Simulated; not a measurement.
# SiO2 (model structure): convergence and level of theory in optics

Aim: to see which settings the spectrum of SiO2 (model structure) depends on, and what each costs. The cell was made here by substitution or stacking, whether or not such a phase is known.

Main program and level: unnamed code; DFT, PBE, plane-wave PAW, default files, scalar-relativistic, independent-particle optical response without local fields.

Report form: the programs' logs are mostly left out.

In doubt: masses and optical values from hybrid runs of this build are listed as unsure, which bears on optical spectra.

### 1. The structure

The cell holds 3 atoms: 1 Si and 2 O. Its edges and angles: a = 2.933 Å, b = 2.933 Å, c = 27.484 Å, α = 90.0°, β = 90.0°, γ = 60.0°. All Sn replaced by Si in a single layer of SnO2. Vacuum lies along c. The height across the vacuum is the one that the program set for its solve, not the one typed.

### 2. Relaxation

Spectra hang on bond lengths, so the cell is first brought to its minimum.

This step: DFT, PBE, plane-wave PAW, default files, scalar-relativistic, relaxation.

File input.yaml:

```yaml
crystal:
  lattice:
    - [2.93344264, 0.0, 0.0]
    - [1.46672132, 2.54043585, 0.0]
    - [0.0, 0.0, 18.03074667]
  atoms:
    - { symbol: Si, position: [0.33333333, 0.33333333, 0.5] }
    - { symbol: O, position: [0.0, 0.0, 0.44892309] }
    - { symbol: O, position: [0.66666667, 0.66666667, 0.55107691] }
  periodic: [true, true, false]
kpoints:
  mp_grid: { grid: [10, 10, 1] }
scf:
  occupations: { method: fermi_dirac, width: 0.05 }
hamiltonian:
  xc: pbe
  pseudopotentials: { kind: paw }
output:
  forces: true
  stress: true
relax:
  f_tol: 0.02
  max_steps: 50
  cell: {}
```

On the command line:

```sh
$ dft run input.yaml --threads 4 --pin off --max-ram 8192MiB --backend cpu --events-out ev --progress --plain --runs-dir out
```

It took 14 s on 4 threads of Intel Xeon Platinum 8375C at 2.90GHz (Ice Lake), shared host; peak memory 0.43 GiB.

With the open boundary the program solves in a cell lengthened to 27.5 Å along the normal; volumes below are of that cell.

Relaxation path:

```tsv
step	energy less that of the first step (eV)	largest force component (eV/Å)	volume (Å³)
1	0.0000	1.2931	204.82
2	-0.5101	1.5324	187.09
3	-0.6570	1.6783	168.49
4	-0.7652	0.2848	174.72
5	-0.7700	0.0248	173.74
6	-0.7700	0.0014	173.71
7*	-0.7611	0.0055	173.71
8	-0.7616	0.0019	173.29
9*	-0.7612	0.0018	173.29
```

Relaxation steps marked * repeat the geometry before them on a plane-wave basis chosen anew for their cell, so energy and pressure can jump there.

Forces are held to the 12 operations that the run works with; a distortion that breaks them can't arise in this run.

```tsv
cell as run	before	after	change
a (Å)	2.933	2.698	-8.0 %
b (Å)	2.933	2.698	-8.0 %
```

Final coordinates:

```cif
data_structure
_symmetry_space_group_name_H-M 'P 1'
_symmetry_Int_Tables_number 1
_cell_length_a 2.6982
_cell_length_b 2.6982
_cell_length_c 27.4838
_cell_angle_alpha 90.000
_cell_angle_beta 90.000
_cell_angle_gamma 60.000
_cell_volume 173.29
loop_
_atom_site_label
_atom_site_type_symbol
_atom_site_fract_x
_atom_site_fract_y
_atom_site_fract_z
_atom_site_occupancy
Si1 Si 0.33333 0.33333 0.32802 1
O2 O 0.00000 0.00000 0.29470 1
O3 O 0.66667 0.66667 0.36135 1
```

The relaxation ends with a largest force component of 0.0018 eV/Å.

### 3. Spectrum

The spectrum is a sum over vertical transitions between filled and empty bands at the fixed density, so many empty bands are needed.

This step: DFT, PBE, plane-wave PAW, default files, scalar-relativistic, independent-particle optical response without local fields.

File input.yaml:

```yaml
crystal:
  lattice:
    - [2.6982248279, 0.0, 0.0]
    - [1.349112414, 2.3367312461, 0.0]
    - [0.0, 0.0, 16.83]
  atoms:
    - { symbol: Si, position: [0.3333333333, 0.3333333333, 0.5] }
    - { symbol: O, position: [0.0, 0.0, 0.4455822578] }
    - { symbol: O, position: [0.6666666667, 0.6666666667, 0.5544177422] }
kpoints:
  mp_grid: { grid: [11, 11, 1] }
scf:
  occupations: { method: fixed }
hamiltonian:
  xc: pbe
  pseudopotentials: { kind: paw }
output:
  optics:
    e_range: [0, 20]
    de: 0.05
    sigma: 0.1
    nscf_kmesh: { grid: [21, 21, 1] }
    bands: { spectra_wanted_up_to: 20 }
```

It took 15 s on 4 threads; peak memory 0.7 GiB; 49 s of CPU time.

This step gave:

```
static polarisability along x                         : 0.8619 Å
onset (0.5 % absorbance, or the direct gap if higher) : 7.393 eV
strongest absorbance peak                             : 11.88 eV
peak absorbance                                       : 24.38 %
least direct gap on the mesh                          : 7.169 eV
bands summed                                          : 36
spectra valid up to                                   : 25.91 eV
program's estimate of the k-sum error in Im epsilon   : 0.06 %
electrons in the f-sum                                : 9.805
```

Absorbance of the free sheet, E ∥ x or y against photon energy; read off at these points:

```tsv
photon energy (eV)	absorbance of the free sheet, E ∥ x or y (%)
7.00	1.1e-4
7.50	2.07
8.00	2.63
8.50	2.48
9.00	4.40
9.50	4.59
10.00	4.34
10.50	6.03
11.00	8.99
11.50	12.3
11.90	24.3
12.00	22.2
12.50	14.1
13.00	10.9
13.50	10.5
14.00	12.2
14.50	12.8
14.65	14.2
15.00	11.1
15.50	15.1
15.85	15.6
16.00	15.0
16.50	14.6
16.60	14.9
17.00	10.2
17.40	12.5
17.50	11.9
18.00	8.58
18.50	7.26
19.00	7.89
19.50	6.31
20.00	4.82
```

### 4. Line width, 0.03 eV

The broadening is typed; it stands in for lifetimes and for the finite mesh, and it sets peak heights.

input.yaml: that of step 3 with these lines changed.

```diff
@@ -20,3 +20,3 @@
     de: 0.05
-    sigma: 0.1
+    sigma: 0.03
     nscf_kmesh: { grid: [21, 21, 1] }
```

Run time: 16 s. Hardware: 4 threads; peak memory 0.74 GiB; 55 s of CPU time.

This step gave:

```
onset (0.5 % absorbance, or the direct gap if higher) : 7.434 eV
strongest absorbance peak                             : 11.93 eV
peak absorbance                                       : 26.06 %
spectra valid up to                                   : 26.12 eV
program's estimate of the k-sum error in Im epsilon   : 0.14 %
```

The absorbance of the free sheet has structure finer than the step of the table below, so its rows give means over 0.5 eV, whole bins alone (the curve runs from 0 to 20 eV). Peaks (eV: height): base run 11.90: 24.3, 14.65: 14.2, 15.85: 15.6; line width, 0.03 eV 11.95: 25.8, 14.65: 15.1, 15.40: 16.5, 16.60: 15.7, 17.35: 13.5.

The runs together. Table of absorbance of the free sheet by photon energy; means over each step:

```tsv
photon energy (eV)	base run (%)	line width, 0.03 eV (%)
6.5	0	0
7.0	0.00312	0.00284
7.5	1.66	1.66
8.0	2.64	2.64
8.5	2.51	2.50
9.0	3.90	3.92
9.5	4.58	4.58
10.0	4.47	4.46
10.5	5.97	5.96
11.0	9.23	9.22
11.5	14.0	13.8
12.0	21.0	21.2
12.5	14.1	14.0
13.0	11.1	11.0
13.5	10.4	10.4
14.0	11.9	11.9
14.5	13.2	13.3
15.0	11.8	11.6
15.5	14.5	14.5
16.0	14.8	14.9
16.5	13.9	13.9
17.0	10.7	10.5
17.5	11.3	11.4
18.0	9.01	9.00
18.5	7.27	7.27
19.0	7.24	7.27
19.5	5.97	5.96
```

The static polarisability stays at 0.862 Å, the least direct gap stays at 7.17 eV, the onset goes from 7.39 to 7.43 eV and the strongest peak stays at 11.9 eV, at about the same cost.

### 5. Hybrid HSE06

A hybrid functional mixes in exact exchange, which opens the gap towards quasiparticle values at a higher cost.

This step: DFT, HSE06, plane-wave PAW, default files, scalar-relativistic, independent-particle optical response without local fields.

input.yaml: that of step 4 with these lines changed.

```diff
@@ -10,7 +10,8 @@
 kpoints:
-  mp_grid: { grid: [11, 11, 1] }
+  mp_grid: { grid: [6, 6, 1] }
 scf:
   occupations: { method: fixed }
+  n_extra_bands: 16
 hamiltonian:
-  xc: pbe
+  xc: hse06
   pseudopotentials: { kind: paw }
@@ -20,4 +21,4 @@
     de: 0.05
-    sigma: 0.03
-    nscf_kmesh: { grid: [21, 21, 1] }
-    bands: { spectra_wanted_up_to: 20 }
+    sigma: 0.15
+    nscf_kmesh: { grid: [9, 9, 1] }
+    bands: scf
```

Run time: 3.6 min. Hardware: 4 threads; peak memory 0.91 GiB.

Numbers from this step:

- static polarisability along x: 0.6452 Å
- least direct gap on the mesh: 9.123 eV
- bands summed: 24
- spectra valid up to: 17.92 eV
- electrons in the f-sum: 9.635

The sum runs over mesh points 0.30 Å⁻¹ apart with no interpolation, so peaks are partly noise of the mesh and static values carry its error.

The runs together. The absorbance of the free sheet by photon energy; read off at these points:

```tsv
photon energy (eV)	base run (%)	hybrid HSE06 (%)
7.00	1.1e-4	0
7.50	2.07	0
8.00	2.63	0
8.50	2.48	0
9.00	4.40	0.0318
9.50	4.59	0.852
10.00	4.34	6.43
10.50	6.03	0.712
11.00	8.99	0.879
11.50	12.3	12.5
11.90	24.3	2.78
12.00	22.2	4.86
12.50	14.1	5.06
13.00	10.9	10.3
13.50	10.5	18.9
13.60	10.2	20.8
14.00	12.2	20.3
14.50	12.8	12.0
14.65	14.2	4.28
15.00	11.1	11.5
15.30	12.8	28.1
15.50	15.1	13.7
15.85	15.6	10.9
16.00	15.0	12.0
16.50	14.6	10.9
16.60	14.9	15.1
17.00	10.2	12.3
17.40	12.5	11.6
17.50	11.9	14.0
18.00	8.58	-
18.50	7.26	-
19.00	7.89	-
19.50	6.31	-
20.00	4.82	-
```

The static polarisability goes from 0.862 to 0.645 Å and the least direct gap goes from 7.17 to 9.12 eV, at 15 times the base run's time. The lines are 0.15 eV wide here and 0.1 eV there, which moves peaks by itself. Part of this change is the error of a sum at mesh points without interpolation, not the method.

### 6. Another setting tried

In this try the input is made faulty on purpose, to show what that does.

This step: DFT, PBE, plane-wave PAW, default files, scalar-relativistic, independent-particle optical response without local fields.

input.yaml: that of step 5 with these lines changed.

```diff
@@ -10,8 +10,8 @@
 kpoints:
-  mp_grid: { grid: [6, 6, 1] }
+  mp_grid: { grid: [11, 11, 1] }
 scf:
   occupations: { method: fixed }
-  n_extra_bands: 16
+  max_iter: 60
 hamiltonian:
-  xc: hse06
+  xc: pbe
   pseudopotentials: { kind: paw }
@@ -21,4 +21,6 @@
     de: 0.05
-    sigma: 0.15
-    nscf_kmesh: { grid: [9, 9, 1] }
-    bands: scf
+    sigma: 0.1
+    nscf_kmesh: { grid: [21, 21, 1] }
+    bands: { spectra_wanted_up_to: 20 }
+basis:
+  ecutwfc: 90
```

The job ended after 4 s (4 threads; peak memory 0.53 GiB; 13 s of CPU time).

The run finished. A setting was moved off its sound value on purpose, so it serves as a test and not as the result.

The fault put into the input: a cutoff far too low (basis = {"ecutwfc": 90}).

The base run's input doesn't have this fault.

The static polarisability goes from 0.862 to 1.14 Å, the least direct gap goes from 7.17 to 3.78 eV, the onset goes from 7.39 to 4.71 eV and the strongest peak goes from 11.9 to 11.7 eV, in 27 % of the base run's time.

The absorbance of the free sheet has structure finer than the step of the table below, so its rows give means over 0.5 eV, whole bins alone (the curve runs from 0 to 20 eV). Peaks (eV: height): sound run 11.90: 24.3, 14.65: 14.2, 15.85: 15.6; this run 8.95: 11.8, 11.75: 17.2, 16.35: 12.9.

The runs together. Table of absorbance of the free sheet by photon energy; means over each step:

```tsv
photon energy (eV)	sound run (%)	this run (%)
3.5	0	1.4e-4
4.0	0	0.00378
4.5	0	0.174
5.0	0	1.64
5.5	0	1.31
6.0	0	1.59
6.5	0	2.21
7.0	0.00312	3.43
7.5	1.66	5.56
8.0	2.64	7.32
8.5	2.51	9.34
9.0	3.90	9.98
9.5	4.58	7.90
10.0	4.47	7.51
10.5	5.97	6.80
11.0	9.23	10.9
11.5	14.0	14.7
12.0	21.0	13.1
12.5	14.1	10.5
13.0	11.1	10.9
13.5	10.4	11.6
14.0	11.9	10.8
14.5	13.2	11.2
15.0	11.8	10.2
15.5	14.5	11.1
16.0	14.8	11.3
16.5	13.9	12.0
17.0	10.7	10.7
17.5	11.3	11.2
18.0	9.01	10.7
18.5	7.27	9.16
19.0	7.24	7.97
19.5	5.97	7.11
```

### 7. Settings drawn wide

A run with unusual but legal settings.

input.yaml, the sections that differ from step 6:

```yaml
scf:
  occupations: { method: fixed }
hamiltonian:
  xc: pbe
  pseudopotentials: { kind: paw_fr }
magnetization:
  noncollinear: true
  spin_orbit: true
basis:
  xc_grid: 2
  ecutwfc: "58.8 Ry"
# crystal, kpoints, output: as in step 6
```

It took 2.5 min on 4 threads; peak memory 2 GiB.

The run was cut off at the time limit after its SCF cycle had converged; no result of it is taken.

### 8. Functional PBEsol

The cell stays as it is, so only the potential changes with the functional.

This step: DFT, PBEsol, plane-wave PAW, default files, scalar-relativistic, independent-particle optical response without local fields.

input.yaml: that of step 7 with these lines changed.

```diff
@@ -14,4 +14,4 @@
 hamiltonian:
-  xc: pbe
-  pseudopotentials: { kind: paw_fr }
+  xc: pbesol
+  pseudopotentials: { kind: paw }
 output:
@@ -23,7 +23 @@
     bands: { spectra_wanted_up_to: 20 }
-magnetization:
-  noncollinear: true
-  spin_orbit: true
-basis:
-  xc_grid: 2
-  ecutwfc: "58.8 Ry"
```

Wall time 13 s (4 threads); peak memory 0.73 GiB; 46 s of CPU time.

Read-outs, printed or worked out from the files:

| Quantity | Value |
| --- | --- |
| static polarisability along x | 0.8767 Å |
| onset (0.5 % absorbance, or the direct gap if higher) | 7.374 eV |
| strongest absorbance peak | 11.83 eV |
| peak absorbance | 23.95 % |
| least direct gap on the mesh | 7.159 eV |
| bands summed | 36 |
| spectra valid up to | 25.95 eV |
| program's estimate of the k-sum error in Im epsilon | 0.06 % |
| electrons in the f-sum | 9.852 |

The runs together. The absorbance of the free sheet by photon energy; read off at these points:

```tsv
photon energy (eV)	base run (%)	functional PBEsol (%)
7.00	1.1e-4	1.9e-4
7.50	2.07	2.32
8.00	2.63	2.67
8.50	2.48	2.55
9.00	4.40	4.57
9.50	4.59	4.70
10.00	4.34	4.22
10.50	6.03	6.64
11.00	8.99	9.75
11.50	12.3	15.0
11.85	24.2	23.9
11.90	24.3	23.1
12.00	22.2	19.8
12.50	14.1	13.5
13.00	10.9	10.6
13.50	10.5	10.2
14.00	12.2	13.3
14.50	12.8	13.4
14.65	14.2	14.0
15.00	11.1	11.6
15.35	13.9	15.8
15.50	15.1	15.0
15.85	15.6	15.5
16.00	15.0	14.4
16.50	14.6	14.5
16.60	14.9	14.2
17.00	10.2	10.4
17.40	12.5	11.3
17.50	11.9	11.3
18.00	8.58	7.69
18.50	7.26	6.98
19.00	7.89	7.41
19.50	6.31	6.05
20.00	4.82	4.65
```

The static polarisability goes from 0.862 to 0.877 Å, the least direct gap hardly moves (7.169 to 7.159 eV), the onset goes from 7.39 to 7.37 eV and the strongest peak goes from 11.9 to 11.8 eV, at about the same cost.

### 9. Runs side by side

Missteps, static runs and runs along another axis are left out of this table.

Times are for 4 threads of Intel Xeon Platinum 8375C at 2.90GHz (Ice Lake), shared host. The runs compared:

```tsv
no.	run	static polarisability along x (Å)	least direct gap on the mesh (eV)	time	memory (GiB)
1	spectrum	0.8619	7.169	15 s	0.70
2	line width, 0.03 eV	0.8619	7.169	16 s	0.74
3	hybrid HSE06 (k not converged)	0.6452	9.123	3.6 min	0.91
4	functional PBEsol	0.8767	7.159	13 s	0.73
```

### 10. What came out

| Item | Value |
| --- | --- |
| static polarisability along x | 0.862 Å |
| onset (0.5 % absorbance, or the direct gap if higher) | 7.39 eV |
| strongest absorbance peak | 11.9 eV |
| peak absorbance | 24.4 % |

The static polarisability, missteps apart, moves most in “hybrid HSE06” (-25 %, partly through the sum over k) and “functional PBEsol” (+2 %). It changes by under 1 % in “line width, 0.03 eV”. In the base run the highest peak of the absorbance is 24.4 % of normally incident light, at 11.88 eV (E ∥ x, up to 20 eV). Across the runs of step 9 the static polarisability along x runs from 0.645 Å (hybrid HSE06 (k not converged)) to 0.877 Å (functional PBEsol), while the wall time spans a factor of 16. Excitons and phonon-assisted transitions are missing, and so are local fields; PBE gaps are as a rule too small, which pulls the onset down and the polarisability up. In the base run ε includes the program's bounded estimate of what the bands above those summed add. In the base run the cell is 16.8 Å high, and the in-plane polarisability is (ε − 1) times that height over 4π; a run in another cell uses its own height. Besides steps told in other documents, this task had 1 step that ran out of time; those not told in a step above aren't shown.

[Logs are printed without paths, hosts, clocks, repeated set-up lines and the standing remarks that a program may print on its own settings, such as how far it seeks lower states.]

[Hosts, paths, dates, database ids (printed as entryN), source tags and the programs' standing remarks are cut or masked in the printed files.]
